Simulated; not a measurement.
## Debugging a many-body input for RbCl (Fm-3m)

Aim: the G0W0 gap of RbCl (Fm-3m). The first input has a fault.

Program: an electronic-structure code. Level of theory: G0W0 on PBE, plane waves, PAW; PAW set soft_1. Results are calculated unless marked as measured.

### 1. Starting point

The structure is cubic, space group Fm-3m (No. 225). Conventional cell: a = 6.579 Å, b = 6.579 Å, c = 6.579 Å, α = 90.00°, β = 90.00°, γ = 90.00°. Nearest to Rb lie 6 Cl at 3.29 Å. Nearest to Cl lie 6 Rb at 3.29 Å. Farther neighbours and most contacts between anions are not listed.

As a file:

```cif
data_structure
_symmetry_space_group_name_H-M 'P 1'
_symmetry_Int_Tables_number 1
_cell_length_a 4.6521
_cell_length_b 4.6521
_cell_length_c 4.6521
_cell_angle_alpha 60.000
_cell_angle_beta 60.000
_cell_angle_gamma 60.000
_cell_volume 71.19
loop_
_atom_site_label
_atom_site_type_symbol
_atom_site_fract_x
_atom_site_fract_y
_atom_site_fract_z
_atom_site_occupancy
Rb1 Rb 0.00000 0.00000 0.00000 1
Cl2 Cl 0.50000 0.50000 0.50000 1
```

The cell and positions come from the Crystallography Open Database and are kept as given unless a step says otherwise.

### 2. First try

Input file input.yaml:

```yaml
crystal:
  lattice:
    - [0.0, 3.2895, 3.2895]
    - [3.2895, 0.0, 3.2895]
    - [3.2895, 3.2895, 0.0]
  atoms:
    - { symbol: Rb, position: [0.0, 0.0, 0.0] }
    - { symbol: Cl, position: [0.5, 0.5, 0.5] }
kpoints:
  mp_grid: { grid: [4, 4, 4] }
hamiltonian:
  xc: pbe
  pseudopotentials: { kind: paw, paw: { folder: soft_1 } }
scf:
  occupations: { method: fixed }
gw:
  n_empty_bands: 115
  ecut_chi: 10
  qp_bands: [v2, c2]
  qp_kpoints: band_edges
  screening: { model: contour_deformation }
```

Run with:

```
> dft run input.yaml --threads 24 --pin off --max-ram 82944MiB --backend cuda --events-out ev --progress --plain --runs-dir out --devices 1 --max-vram 78GiB
```

Numbers of over 12 decimals in the logs are rounded to 6 here.

What it wrote:

```text
GPUs: using 1 of 1 available (devices: 1).
Engine: dft, aarch64-unknown-linux-gnu
Pseudopotentials: kind: paw
Pseudopotential: Rb, paw, valence charge 9, recommended cutoff 420 eV (normal), soft_1/Rb.paw
Pseudopotential: Cl, paw, valence charge 7, recommended cutoff 420 eV (normal), soft_1/Cl.paw
Functional definition: PBE
  parameter kappa = 0.804
  parameter beta = 0.066725
  exchange = pbe_x(kappa = kappa, mu = beta*pi^2/3)
  correlation = pbe_c(beta = beta)
device memory: the entry about to start is reckoned to put 2.0 GiB on a device that reports 182.5 GiB free (of which the cap on the GPU budget leaves the run 78.0 GiB)
GPU FFT provider: cuFFT
GPU libraries: cuBLAS 13.8.1, cuFFT 12.4.0, cuSOLVER 12.3.2
GPU matrix products: emulated (plane waves: as basis.precision tells), large ones in fixed point in workspaces of 1.00 GiB
Crystal: 2 atoms, lattice volume = 71.190 Å³
Basis set: ecut = 420 eV, 1411 PW (Γ)
Bands: 12, of which v1, the nominal top of the filled ones, is band 8 counted from 1 (7 counted from 0)
Symmetry: 48 space group operations
Space group: Fm-3m (ITA 225), of the structure as read, at distance tolerance 4.1e-5 Å
k-points: 8 of 64
Non-local potential: Rb, projectors of the file, l = 0: 3, l = 1: 2, l = 2: 2
Non-local potential: Cl, projectors of the file, l = 0: 2, l = 1: 2, l = 2: 1
PAW form: soft (Blöchl's): semilocal exchange-correlation on the pseudo side does not see the compensation charge
PAW one-centre angular grid: Rb, 110 points (default); XC on 64 Gauss nodes
PAW one-centre angular grid: Cl, 110 points (default); XC on 64 Gauss nodes
Initial density: superposition of atomic densities (chi_scale 0.1, normalization cell, long waves kept (reshape's long-wave potential 0.00 eV rms))
Initial wavefunctions: pseudopotential atomic-orbital guess
GPU buffer pool allocated for 32768 grid points (all kernels)
GPU transforms: local potential and band sums: pruned to the plane-wave sphere, on 30×32×32
Functional: x = pbe(κ = 0.804, μ = 0.219515), c = pbe(β = 0.066725)
SCF iter   1: F=—  HF=-4351.441130 eV  |F-HF|=—  |Δ(HF+E_count)|=         —  Δρ=3.73e-2  dr2=1.78e0  ethr=3.10e-3  ⟨swp⟩=5.9  Hψ=553  notcnv=0  defer=12
preconditioner: auto → none  [insulator: Δε(μ)=3.662 eV  Ē_g=13.585 eV  n_scr=14 (ndim 8)  ℏωp=16.5 eV  f_vac=0.000  ε∞_Penn≈2.5]
SCF iter   2: F=—  HF=-4350.784747 eV  |F-HF|=—  |Δ(HF+E_count)|=   6.56e-1  Δρ=1.07e-2  dr2=1.35e-1  ethr=3.10e-3  ⟨swp⟩=3.0  Hψ=281  notcnv=0  defer=10
SCF iter   3: F=—  HF=-4350.763053 eV  |F-HF|=—  |Δ(HF+E_count)|=   2.17e-2  Δρ=3.97e-3  dr2=1.40e-2  ethr=8.46e-4  ⟨swp⟩=2.0  Hψ=142  notcnv=0  defer=14
SCF iter   4: F=—  HF=-4350.771565 eV  |F-HF|=—  |Δ(HF+E_count)|=   8.51e-3  Δρ=1.23e-3  dr2=1.09e-3  ethr=8.77e-5  ⟨swp⟩=3.5  Hψ=202  notcnv=0  defer=14
SCF iter   5: F=—  HF=-4350.772863 eV  |F-HF|=—  |Δ(HF+E_count)|=   1.30e-3  Δρ=1.01e-4  dr2=8.47e-6  ethr=6.79e-6  ⟨swp⟩=3.6  Hψ=224  notcnv=0  defer=14
SCF iter   6: F=—  HF=-4350.772881 eV  |F-HF|=—  |Δ(HF+E_count)|=   1.80e-5  Δρ=2.63e-5  dr2=6.01e-7  ethr=5.29e-8  ⟨swp⟩=2.1  Hψ=180  notcnv=0  defer=13
SCF iter   7: F=-4350.772880 eV  HF=-4350.772880 eV  |F-HF|=7.57e-9  |Δ(HF+E_count)|=   1.98e-7  Δρ=4.88e-6  dr2=1.38e-8  ethr=6.25e-10  ⟨swp⟩=7.1  Hψ=547  notcnv=0
SCF 1 converged in 7 iterations: F = -4350.772880 eV  dr2 = 1.38e-8
[...]
device memory: the entry about to start is reckoned to put 3.1 GiB on a device that reports 182.4 GiB free (of which the cap on the GPU budget leaves the run 78.0 GiB)
NSCF: frozen V_eff on 8 k-points
[...]
device memory: the entry about to start is reckoned to put 7.4 GiB on a device that reports 182.4 GiB free (of which the cap on the GPU budget leaves the run 78.0 GiB)
NSCF: frozen V_eff on 8 k-points
G₀W₀ screening: q 1/8
[... further progress lines ...]
device memory: the entry about to start is reckoned to put 0.3 GiB on a device that reports 173.6 GiB free (of which the cap on the GPU budget leaves the run 78.0 GiB)
NSCF: frozen V_eff on 1 k-points
SCF converged after 7 iterations
Free energy (F): -4350.772880 eV
Harris-Foulkes:  -4350.772880 eV  (|F-HF|=7.57e-9)
Internal energy: -4350.772880 eV  (E = F + TS)
E sigma→0 (E₀):  -4350.772880 eV
Fermi energy:    1.023641 eV
--- Per-component energies (eV) ---
  E_band       = -105.563463
  E_kinetic    = 335.052711
  E_local      = -806.526608  (includes V_loc(G=0)·N_el)
  E_nonlocal   = 218.772920
  E_hartree    = 218.914541
  E_xc         = -232.887325
  E_vxc        = -247.434751  (∫ρ·V_xc dr)
  E_paw        = -3281.559831  (= ΣΔE_a)
  E_vpaw       = -43.259186  (= ΣTr[D̂ρ^β])
  E_aug_tail   = 0.000092  (compensation charges beyond the density's cutoff)
  E_ewald      = -802.539380
  E_smearing   = -0.000000  (= −TS)
  E_closure    = 0.000000  (closes the sum)
  Σ components = -4350.772880   (vs F -4350.772880, Δ=0.00e0)
--- Band table (eV; the first three rows and the last of 8) ---
  k-point 0: bands = [... 4 lower, -6.9427, 1.0236, 1.0236, 1.0236, 6.0280, 9.0091, 9.0091, 9.0091]
  k-point 1: bands = [... 4 lower, -6.9292, 0.5451, 0.8488, 0.8488, 7.2911, 8.7873, 9.7651, 9.7651]
  k-point 2: bands = [... 4 lower, -6.9163, 0.1630, 0.6863, 0.6863, 8.7706, 9.0057, 11.1820, 11.1820]
  k-point 7: bands = [... 4 lower, -6.9307, 0.5831, 0.7869, 0.7869, 8.6919, 8.6919, 10.3594, 10.3913]
--- G₀W₀: contour deformation, 5 samples at zero and on the imaginary axis and 2 off it, 64 q-points, 115 empty bands' worth ---
  eigenvalues of the whole cell's RPA ε∞ on this k-mesh (on a slab, of 1 + 4πα/V) = 2.5877, 2.5877, 2.5877; static W/v taken at q = 0 is 0.386449
  bands read: the sum over 123 bands ends inside a degenerate multiplet in 1 slot, whose members it reads at an even weight; the widest, k=0: bands 123 to 125 (counted from 1) at 1/3 each
  gw.qp_kpoints: band_edges: 8 of 8 stored k-points solved, in 1 pass; an edge of the gap read off the rows below is read off those points alone
    ik  band        ε_KS         Σx   Σc(E_QP)       V_xc       Z   E_QP_lin       E_QP  E_QP is
     0     7      1.0236   -20.6775     2.6941   -16.2253  0.8538    -0.7691    -0.7344  root
     0     8      1.0236   -20.6775     2.6941   -16.2253  0.8538    -0.7691    -0.7344  root
     0     9      6.0280    -4.1043    -2.8868    -7.7048  0.8707     6.7453     6.7416  root
     0    10      9.0091    -3.9073    -3.0097    -8.2405  0.8671    10.3479    10.3325  root
     1     7      0.8488   -20.3350     2.7168   -15.8380  0.8518    -0.9681    -0.9313  root
     1     8      0.8488   -20.3350     2.7168   -15.8380  0.8518    -0.9681    -0.9313  root
     1     9      7.2911    -4.9352    -2.9471    -8.6880  0.8666     8.1019     8.0968  root
     1    10      8.7873    -3.8298    -3.0446    -7.9049  0.8645     9.8271     9.8178  root
     2     7      0.6863   -20.0541     2.7457   -15.5066  0.8497    -1.1546    -1.1155  root
     2     8      0.6863   -20.0541     2.7457   -15.5066  0.8497    -1.1546    -1.1155  root
     2     9      8.7706    -3.8272    -3.0646    -7.5472  0.8617     9.4297     9.4260  root
     2    10      9.0057    -5.4126    -3.1418    -9.6039  0.8586    10.0660    10.0553  root
     3     7      0.9556   -20.5878     2.6995   -16.1179  0.8532    -0.8502    -0.8147  root
     3     8      0.9556   -20.5878     2.6995   -16.1179  0.8532    -0.8502    -0.8147  root
[...]
6    10      9.0915    -4.5569    -3.0259    -8.9321  0.8673    10.4569    10.4409  root
     7     7      0.7869   -20.3676     2.7053   -15.8568  0.8518    -1.0564    -1.0185  root
     7     8      0.7869   -20.3676     2.7053   -15.8568  0.8518    -1.0564    -1.0185  root
     7     9      8.6919    -3.9392    -3.0611    -7.9284  0.8632     9.6276     9.6200  root
     7    10      8.6919    -3.9392    -3.0611    -7.9284  0.8632     9.6276     9.6200  root
```

Elapsed: 3.6 s, on 1 × NVIDIA GB200 (shared by 2 runs) with 24 threads of Arm Neoverse V2, shared host; peak memory 1.1 GiB; 4.9 s of CPU time.

The column dr2 measures how far the density is from self-consistency, as an energy; F and HF (Harris–Foulkes) agree once it is small.

Q: What is the fault?

The run ended normally, though the input holds a fault or crude settings.

The fault: screening cutoff of 10 eV. Nearly all local fields and short-range correlation are left out.

It printed a gap of 7.48 eV, which is an artefact of the settings.

### 3. A better input

Now the one-shot GW correction: screening in the RPA, then the self-energy of the levels asked for. This step takes PAW set soft_1 files.

input.yaml: that of step 2 with these lines changed.

```diff
@@ -16,4 +16,4 @@
 gw:
-  n_empty_bands: 115
-  ecut_chi: 10
+  n_empty_bands: 212
+  ecut_chi: 120
   qp_bands: [v2, c2]
```

What it wrote:

```text
GPUs: using 1 of 1 available (devices: 1).
[...]
GPU FFT provider: cuFFT
GPU libraries: cuBLAS 13.8.1, cuFFT 12.4.0, cuSOLVER 12.3.2
[...]
Crystal: 2 atoms, lattice volume = 71.190 Å³
Basis set: ecut = 420 eV, 1411 PW (Γ)
Bands: 12, of which v1, the nominal top of the filled ones, is band 8 counted from 1 (7 counted from 0)
[... 1 set-up line as in the run before ...]
[...]
k-points: 8 of 64
[...]
GPU buffer pool allocated for 32768 grid points (all kernels)
[...]
SCF iter   1: F=—  HF=-4351.441130 eV  |F-HF|=—  |Δ(HF+E_count)|=         —  Δρ=3.73e-2  dr2=1.78e0  ethr=3.10e-3  ⟨swp⟩=5.9  Hψ=553  notcnv=0  defer=12
[...]
SCF iter   7: F=-4350.772880 eV  HF=-4350.772880 eV  |F-HF|=7.57e-9  |Δ(HF+E_count)|=   1.98e-7  Δρ=4.88e-6  dr2=1.38e-8  ethr=6.25e-10  ⟨swp⟩=7.1  Hψ=547  notcnv=0
SCF 1 converged in 7 iterations: F = -4350.772880 eV  dr2 = 1.38e-8
[...]
0     7      1.0236   -20.6775     2.4815   -16.2253  0.7983    -0.9972    -0.9470  root
     0     8      1.0236   -20.6775     2.4815   -16.2253  0.7983    -0.9972    -0.9470  root
     0     9      6.0280    -4.1043    -2.9622    -7.7048  0.8706     6.6691     6.6663  root
     0    10      9.0091    -3.9073    -3.1713    -8.2405  0.8642    10.1823    10.1710  root
     1     7      0.8488   -20.3350     2.5032   -15.8380  0.7977    -1.1981    -1.1449  root
     1     8      0.8488   -20.3350     2.5032   -15.8380  0.7977    -1.1981    -1.1449  root
     1     9      7.2911    -4.9352    -3.0237    -8.6880  0.8624     8.0242     8.0202  root
     1    10      8.7873    -3.8298    -3.1041    -7.9049  0.8623     9.7665     9.7583  root
[...]
7     7      0.7869   -20.3676     2.4892   -15.8568  0.8000    -1.2891    -1.2347  root
     7     8      0.7869   -20.3676     2.4892   -15.8568  0.8000    -1.2891    -1.2347  root
     7     9      8.6919    -3.9392    -3.0803    -7.9284  0.8608     9.6081     9.6009  root
     7    10      8.6919    -3.9392    -3.0803    -7.9284  0.8608     9.6081     9.6009  root
[key lines of the parts left out:]
SCF converged after 7 iterations
Free energy (F): -4350.772880 eV
Fermi energy:    1.023641 eV
```

Elapsed: 3.1 s, on 1 × NVIDIA GB200 (shared by 2 runs) with 24 threads; peak memory 1.2 GiB; 6.2 s of CPU time.

Numbers from this step:

```
bands summed                                 : 220
RPA ε∞ on this mesh (eigenvalues)            : 2.187, 2.187, 2.187
plane waves in the screening matrix          : 181
q-points in the mesh                         : 64
G0W0 gap on the mesh                         : 7.613 eV
k of the valence top                         : 0, 0, 0
k of the conduction bottom                   : 0, 0, 0
starting gap on the mesh                     : 5.004 eV
Z at the valence top                         : 0.7983
Z at the conduction bottom                   : 0.8706
least direct G0W0 gap on the computed points : 7.613 eV
```

The gap on the mesh goes from 5.00 eV to 7.61 eV, a correction of +2.61 eV. Between the two edge states, bare exchange in place of the xc potential would open the gap by 8.05 eV, and correlation takes back 5.44 eV.

### 4. Outcome

* first try: converged after 3.6 s
* better run: G0W0 gap on the mesh 7.61 eV (4×4×4 mesh, 212 empty bands, screening to 120 eV, PAW set soft_1 files)

The second run differs in: empty bands and screening cutoff (eV). Bands and cutoff are finite, so the gap is not at the basis limit. The miss can reach some tenths of an eV and take either sign; the mesh is an error of its own. The many-body steps are scalar-relativistic: spin-orbit coupling is not in them.

[Paths, hosts, dates, memory and timing lines, banners, echoed tables and standing remarks are left out of the program output.]

[Logs are printed without paths, hosts, clocks, repeated set-up lines and the standing remarks that a program may print on its own settings, such as how far it seeks lower states.]

[Runs of the session that timed out or met a known fault of the program may be left out.]

[Cells called generated may have been cut or substituted from an entry of the Crystallography Open Database or the Materials Project.]

[Hosts, paths, dates, database ids (printed as entryN), source tags and the programs' standing remarks are cut or masked in the printed files.]
